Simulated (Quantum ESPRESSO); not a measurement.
# Magnetic state of EuAgAs from several starts, part 2 of 2

Wanted: the moments of EuAgAs and the energy of each order that was tried.

Quantum ESPRESSO 7.5; PBE with U = 6 eV on Eu f (atomic projectors); plane waves with SSSP 1.3 efficiency PBE potentials, no spin-orbit coupling.

So far, absolute magnetization (μB): step 2 (run 1, typed as ferro ++) 14.3.

### 3. Start 2: antiferro +−

pw.in reads:

```
&CONTROL
  calculation = 'scf'
  prefix = 'pwscf'
  outdir = './tmp'
  pseudo_dir = './pseudo'
  disk_io = 'nowf'
/
&SYSTEM
  ibrav = 0
  celldm(1) = 8
  nat = 6
  ntyp = 4
  ecutwfc = 60
  ecutrho = 400
  nbnd = 53
  occupations = 'smearing'
  smearing = 'fd'
  degauss = 0.00367493
  nspin = 2
  starting_magnetization(1) = 0.4118
  starting_magnetization(2) = -0.4118
  starting_magnetization(3) = 0
  starting_magnetization(4) = 0
/
&ELECTRONS
  conv_thr = 1.2d-08
  electron_maxstep = 150
  mixing_beta = 0.3
/
ATOMIC_SPECIES
Eu1   151.9640 Eu.paw.z_17.atompaw.wentzcovitch.v1.2.upf
Eu2   151.9640 Eu.paw.z_17.atompaw.wentzcovitch.v1.2.upf
Ag    107.8682 Ag_ONCV_PBE-1.0.oncvpsp.upf
As     74.9216 As.pbe-n-rrkjus_psl.0.2.UPF
CELL_PARAMETERS alat
   1.0667503973512    0.0000000000000    0.0000000000000
  -0.5333751986756    0.9238329436056    0.0000000000000
   0.0000000000000    0.0000000000000    1.9150012115426
ATOMIC_POSITIONS crystal
Eu1     0.0000000000    0.0000000000    0.0000000000
Eu2     0.0000000000    0.0000000000    0.5000000000
Ag      0.3333333333    0.6666666667    0.7500000000
Ag      0.6666666667    0.3333333333    0.2500000000
As      0.3333333333    0.6666666667    0.2500000000
As      0.6666666667    0.3333333333    0.7500000000
K_POINTS automatic
8 8 4 0 0 0
HUBBARD {atomic}
U Eu1-4f 6.0000
U Eu2-4f 6.0000
```

On the command line:

```bash
OMP_NUM_THREADS=1 mpirun -n 4 pw.x -nk 4 -in pw.in > pw.out
```

Log:

```text
[banner, memory and clock lines left out]
Program PWSCF v.7.5 starts

     file Eu.paw.z_17.atompaw.wentzcovitch.v1.2.upf: wavefunction(s)  6S 0P 5D 0D 4F 0F renormalized
     file Eu.paw.z_17.atompaw.wentzcovitch.v1.2.upf: wavefunction(s)  6S 0P 5D 0D 4F 0F renormalized
     Message from routine setup:
     using ibrav=0 with symmetry is DISCOURAGED, use correct ibrav instead

     bravais-lattice index     =            0
     lattice parameter (alat)  =       8.0000  a.u.
     unit-cell volume          =     966.2628 (a.u.)^3
     number of atoms/cell      =            6
     number of atomic types    =            4
     number of electrons       =        82.00
     number of Kohn-Sham states=           53
     kinetic-energy cutoff     =      60.0000  Ry
     charge density cutoff     =     400.0000  Ry
     scf convergence threshold =      1.2E-08
     mixing beta               =       0.3000
     number of iterations used =            8  plain     mixing
     Exchange-correlation= PBE
                           (   1   4   3   4   0   0   0)
     Hubbard projectors: atomic
     Hubbard parameters of DFT+U (Dudarev formulation) in eV:
     U(Eu1-4f) =  6.0000
     U(Eu2-4f) =  6.0000

     Internal variables: lda_plus_u =T, lda_plus_u_kind = 0

     Internal variables: orbital_resolved =F, hub_pot_fix =F, apply_U = F

     celldm(1)=   8.000000  celldm(2)=   0.000000  celldm(3)=   0.000000
     celldm(4)=   0.000000  celldm(5)=   0.000000  celldm(6)=   0.000000

     crystal axes: (cart. coord. in units of alat)
               a(1) = (   1.066750   0.000000   0.000000 )
               a(2) = (  -0.533375   0.923833   0.000000 )
               a(3) = (   0.000000   0.000000   1.915001 )

     reciprocal axes: (cart. coord. in units 2 pi/alat)
               b(1) = (  0.937426  0.541223 -0.000000 )
               b(2) = (  0.000000  1.082447  0.000000 )
               b(3) = (  0.000000 -0.000000  0.522193 )

     PseudoPot. # 1 for Eu read from file:
     Eu.paw.z_17.atompaw.wentzcovitch.v1.2.upf
     Pseudo is Projector augmented-wave + core cor, Zval = 17.0

     PseudoPot. # 2 for Eu read from file:
     Eu.paw.z_17.atompaw.wentzcovitch.v1.2.upf
     Pseudo is Projector augmented-wave + core cor, Zval = 17.0

     PseudoPot. # 3 for Ag read from file:
     Ag_ONCV_PBE-1.0.oncvpsp.upf
     Pseudo is Norm-conserving, Zval = 19.0

     PseudoPot. # 4 for As read from file:
     As.pbe-n-rrkjus_psl.0.2.UPF
     Pseudo is Ultrasoft + core correction, Zval =  5.0

     atomic species   valence    mass     pseudopotential
     Eu1              17.00   151.96400     Eu( 1.00)
     Eu2              17.00   151.96400     Eu( 1.00)
     Ag               19.00   107.86820     Ag( 1.00)
     As                5.00    74.92160     As( 1.00)

     Starting magnetic structure
     atomic species   magnetization
     Eu1             0.412
     Eu2            -0.412
     Ag              0.000
     As              0.000

     12 Sym. Ops., with inversion, found

   Cartesian axes

     site n.     atom                  positions (alat units)
         1        Eu1    tau(   1) = (   0.0000000   0.0000000   0.0000000  )
         2        Eu2    tau(   2) = (   0.0000000   0.0000000   0.9575006  )
         3        Ag     tau(   3) = (  -0.0000000   0.6158886   1.4362509  )
         4        Ag     tau(   4) = (   0.5333752   0.3079443   0.4787503  )
         5        As     tau(   5) = (  -0.0000000   0.6158886   0.4787503  )
         6        As     tau(   6) = (   0.5333752   0.3079443   1.4362509  )

     number of k points=    35  Fermi-Dirac smearing, width (Ry)=  0.0037
                       cart. coord. in units 2pi/alat
        k(    1) = (   0.0000000   0.0000000   0.0000000), wk =   0.0039062
        k(    2) = (   0.0000000   0.0000000   0.1305482), wk =   0.0078125
        k(    3) = (   0.0000000   0.0000000  -0.2610964), wk =   0.0039062
        k(    4) = (   0.0000000   0.1353058   0.0000000), wk =   0.0234375
        k(    5) = (   0.0000000   0.1353058   0.1305482), wk =   0.0234375
        [... 30 further k-points ...]

     Dense  grid:   130381 G-vectors     FFT dimensions: (  60,  60, 100)

     Smooth grid:    60663 G-vectors     FFT dimensions: (  45,  45,  75)

     Generating pointlists ...
     new r_m :   0.3218 (alat units)  2.5743 (a.u.) for type    1
     new r_m :   0.3218 (alat units)  2.5743 (a.u.) for type    2
     new r_m :   0.2541 (alat units)  2.0324 (a.u.) for type    3
     new r_m :   0.2541 (alat units)  2.0324 (a.u.) for type    4

     Initial potential from superposition of free atoms

     starting charge      81.9895, renormalised to      82.0000

     STARTING HUBBARD OCCUPATIONS:

     =================== HUBBARD OCCUPATIONS ===================
     ------------------------ ATOM    1 ------------------------
     Tr[ns(  1)] (up, down, total) =   6.00000  0.00000  6.00000
     Atomic magnetic moment for atom   1 =   6.00000
     [... lines left out ...]
     ------------------------ ATOM    2 ------------------------
     Tr[ns(  2)] (up, down, total) =   0.00000  6.00000  6.00000
     Atomic magnetic moment for atom   2 =  -6.00000
     [... lines left out ...]
     Number of occupied Hubbard levels =   12.0000

     Atomic wfc used for Hubbard projectors are NOT orthogonalized

     Starting wfcs are   92 randomized atomic wfcs
     Checking if some PAW data can be deallocated...

     Self-consistent Calculation

     iteration #  1     ecut=    60.00 Ry     beta= 0.30
     Davidson diagonalization with overlap
     ethr =  1.00E-02,  avg # of iterations =  2.1

     =================== HUBBARD OCCUPATIONS ===================
     ------------------------ ATOM    1 ------------------------
     Tr[ns(  1)] (up, down, total) =   7.00099  0.01564  7.01663
     Atomic magnetic moment for atom   1 =   6.98534
     [... lines left out ...]
     ------------------------ ATOM    2 ------------------------
     Tr[ns(  2)] (up, down, total) =   0.01497  7.00047  7.01544
     Atomic magnetic moment for atom   2 =  -6.98551
     [... lines left out ...]
     Number of occupied Hubbard levels =   14.0321

     total energy              =   -1896.04236964 Ry
     estimated scf accuracy    <       1.09566236 Ry

     total magnetization       =     0.00 Bohr mag/cell
     absolute magnetization    =    14.89 Bohr mag/cell

     iteration #  2     ecut=    60.00 Ry     beta= 0.30
     Davidson diagonalization with overlap
     ethr =  1.34E-03,  avg # of iterations =  8.8

     total energy              =   -1896.33916829 Ry
     estimated scf accuracy    <       0.22013588 Ry

     total magnetization       =    -0.00 Bohr mag/cell
     absolute magnetization    =    14.67 Bohr mag/cell

     [... further iterations left out ...]

     iteration # 13     ecut=    60.00 Ry     beta= 0.30
     Davidson diagonalization with overlap
     ethr =  4.31E-11,  avg # of iterations =  5.2

     total energy              =   -1896.42411243 Ry
     estimated scf accuracy    <       0.00000031 Ry

     total magnetization       =     0.00 Bohr mag/cell
     absolute magnetization    =    14.30 Bohr mag/cell

     iteration # 14     ecut=    60.00 Ry     beta= 0.30
     Davidson diagonalization with overlap
     ethr =  4.31E-11,  avg # of iterations =  4.1

     Magnetic moment per site  (integrated on atomic sphere of radius R)
     atom   1 (R=0.322)  charge= 15.1564  magn=  6.9304
     atom   2 (R=0.322)  charge= 15.1564  magn= -6.9303
     atom   3 (R=0.254)  charge= 17.1056  magn= -0.0000
     atom   4 (R=0.254)  charge= 17.1056  magn= -0.0000
     atom   5 (R=0.254)  charge=  3.0677  magn= -0.0000
     atom   6 (R=0.254)  charge=  3.0677  magn= -0.0000

     End of self-consistent calculation

     =================== HUBBARD OCCUPATIONS ===================
     ------------------------ ATOM    1 ------------------------
     Tr[ns(  1)] (up, down, total) =   6.93650  0.01079  6.94729
     Atomic magnetic moment for atom   1 =   6.92571
     [... lines left out ...]
     ------------------------ ATOM    2 ------------------------
     Tr[ns(  2)] (up, down, total) =   0.01079  6.93650  6.94729
     Atomic magnetic moment for atom   2 =  -6.92571
     [... lines left out ...]
     Number of occupied Hubbard levels =   13.8946

     [... lines left out ...]
     the Fermi energy is    12.2554 ev

!    total energy              =   -1896.42411251 Ry
     estimated scf accuracy    <          3.8E-09 Ry
     smearing contrib. (-TS)   =      -0.00022715 Ry
     internal energy E=F+TS    =   -1896.42388536 Ry

     The total energy is F=E-TS. E is the sum of the following terms:
     one-electron contribution =    -506.18955965 Ry
     hartree contribution      =     297.02358199 Ry
     xc contribution           =    -115.61242318 Ry
     ewald contribution        =    -658.27601048 Ry
     Hubbard energy            =       0.03248667 Ry
     one-center paw contrib.   =    -913.40196071 Ry

     total magnetization       =     0.00 Bohr mag/cell
     absolute magnetization    =    14.30 Bohr mag/cell

     convergence has been achieved in  14 iterations
```

Elapsed: 4.4 min, on 4 MPI ranks of Arm Neoverse V2, shared host; peak memory 2.3 GiB.

Spin moment in the atom's sphere by atom:

| atom | spin moment in the atom's sphere (μB) |
| --- | --- |
| Eu1 | 6.93 |
| Eu2 | -6.93 |
| Ag3 | 0.00 |
| Ag4 | 0.00 |
| As5 | 0.00 |
| As6 | 0.00 |

This step gave:

| Quantity | Value |
| --- | --- |
| smearing term TS | 0.003091 eV |
| magnetization | 0 μB |
| absolute magnetization | 14.30 μB |
| final state | antiferromagnetic |

### 4. Run 3 (no spin polarisation)

pw.in reads:

```
&CONTROL
  calculation = 'scf'
  prefix = 'pwscf'
  outdir = './tmp'
  pseudo_dir = './pseudo'
  disk_io = 'nowf'
/
&SYSTEM
  ibrav = 0
  celldm(1) = 8
  nat = 6
  ntyp = 3
  ecutwfc = 60
  ecutrho = 400
  nbnd = 53
  occupations = 'smearing'
  smearing = 'fd'
  degauss = 0.00367493
/
&ELECTRONS
  conv_thr = 1.2d-08
  electron_maxstep = 150
  mixing_beta = 0.3
/
ATOMIC_SPECIES
Eu    151.9640 Eu.paw.z_17.atompaw.wentzcovitch.v1.2.upf
Ag    107.8682 Ag_ONCV_PBE-1.0.oncvpsp.upf
As     74.9216 As.pbe-n-rrkjus_psl.0.2.UPF
CELL_PARAMETERS alat
   1.0667503973512    0.0000000000000    0.0000000000000
  -0.5333751986756    0.9238329436056    0.0000000000000
   0.0000000000000    0.0000000000000    1.9150012115426
ATOMIC_POSITIONS crystal
Eu      0.0000000000    0.0000000000    0.0000000000
Eu      0.0000000000    0.0000000000    0.5000000000
Ag      0.3333333333    0.6666666667    0.7500000000
Ag      0.6666666667    0.3333333333    0.2500000000
As      0.3333333333    0.6666666667    0.2500000000
As      0.6666666667    0.3333333333    0.7500000000
K_POINTS automatic
8 8 4 0 0 0
HUBBARD {atomic}
U Eu-4f 6.0000
```

Log:

```text
     [... lines left out ...]
Program PWSCF v.7.5 starts
     [... lines left out ...]
     number of atoms/cell      =            6
     [... lines left out ...]
     number of electrons       =        82.00
     number of Kohn-Sham states=           53
     kinetic-energy cutoff     =      60.0000  Ry
     charge density cutoff     =     400.0000  Ry
     scf convergence threshold =      1.2E-08
     [... lines left out ...]
     24 Sym. Ops., with inversion, found (12 have fractional translation)
     [... lines left out ...]
     number of k points=    30  Fermi-Dirac smearing, width (Ry)=  0.0037
     [... lines left out ...]
     iteration # 47     ecut=    60.00 Ry     beta= 0.30
     [... lines left out ...]
     Tr[ns(  1)] =   6.73419
     [... lines left out ...]
     Tr[ns(  2)] =   6.73419
     [... lines left out ...]
     the Fermi energy is    12.4620 ev
!    total energy              =   -1894.49425594 Ry
     estimated scf accuracy    <          8.3E-09 Ry
     smearing contrib. (-TS)   =      -0.03309167 Ry
     [... lines left out ...]
     convergence has been achieved in  47 iterations
```

Run time: 5.4 min. Hardware: 4 MPI ranks; peak memory 1.9 GiB; 22 min of CPU time.

Read from the output:

```
smearing term TS : 0.4502 eV
final state      : non-magnetic (no spin polarisation)
```

### 5. Ranking

An order is kept where moments of 0.15 μB or more survive with the typed signs; meshes match where a doubled cell samples the same k points as the first cell.

Orders:

| start | final state | typed order kept | energy over the lowest (meV a seeded atom) | largest site moment (μB) | net moment (μB a cell of the first run) | mesh matched | CPU time (s) |
| --- | --- | --- | --- | --- | --- | --- | --- |
| ferro ++ | ferromagnetic | yes | 0 | 6.924 | 14.01 | yes | 1028 |
| antiferro +- | antiferromagnetic | yes | 2.904 | 6.93 | 0 | yes | 1046 |
| no spin polarisation | non-magnetic | - | 13131 | 0 | 0 | yes | 1294 |

### 6. Occupations of the corrected shells in the lowest state

Occupations of the Hubbard shells:

| block | type | shell | spin | electrons | occupation numbers |
| --- | --- | --- | --- | --- | --- |
| 1 | Eu | 4f | up | 6.934 | 0.988 0.988 0.989 0.990 0.992 0.992 0.994 |
| 1 | Eu | 4f | down | 0.011 | 0.001 0.001 0.001 0.001 0.002 0.002 0.002 |
| 2 | Eu | 4f | up | 6.934 | 0.988 0.988 0.989 0.990 0.992 0.992 0.994 |
| 2 | Eu | 4f | down | 0.011 | 0.001 0.001 0.001 0.001 0.002 0.002 0.002 |

### 7. What came out

| Property | Result |
| --- | --- |
| lowest state found | ferromagnetic (from ferro ++) |
| largest site moment | 6.92 μB |
| next state with moments | antiferromagnetic, 2.90 meV a seeded atom higher |
| state without moments (under the same U) | 13131 meV a seeded atom higher |

The two lowest states lie so close that the mesh, the smearing, the functional or spin–orbit coupling could swap them. Under a U the spinless run pays the Hubbard penalty of a partly filled shell, so its energy overstates what forming the moments gains. This is the lowest of 3 collinear or spinless starts, no proof of the ground state. The 4f shell is half filled, so the spin-only picture is fair. In another run degenerate orbitals of a corrected shell are partly filled, so under the U its energy may be too high.

[Logs and program files are shortened in this print: banners, set-up blocks, solver, clock and traceback lines can be left out without a mark of their own.]

[Logs are printed without paths, hosts, clocks, repeated set-up lines and the standing remarks that a program may print on its own settings, such as how far it seeks lower states.]

[Hosts, paths, dates, database ids (printed as entryN), source tags and the programs' standing remarks are cut or masked in the printed files.]

[Where a cell is said to come from a database of computed structures, the database is the Materials Project.]
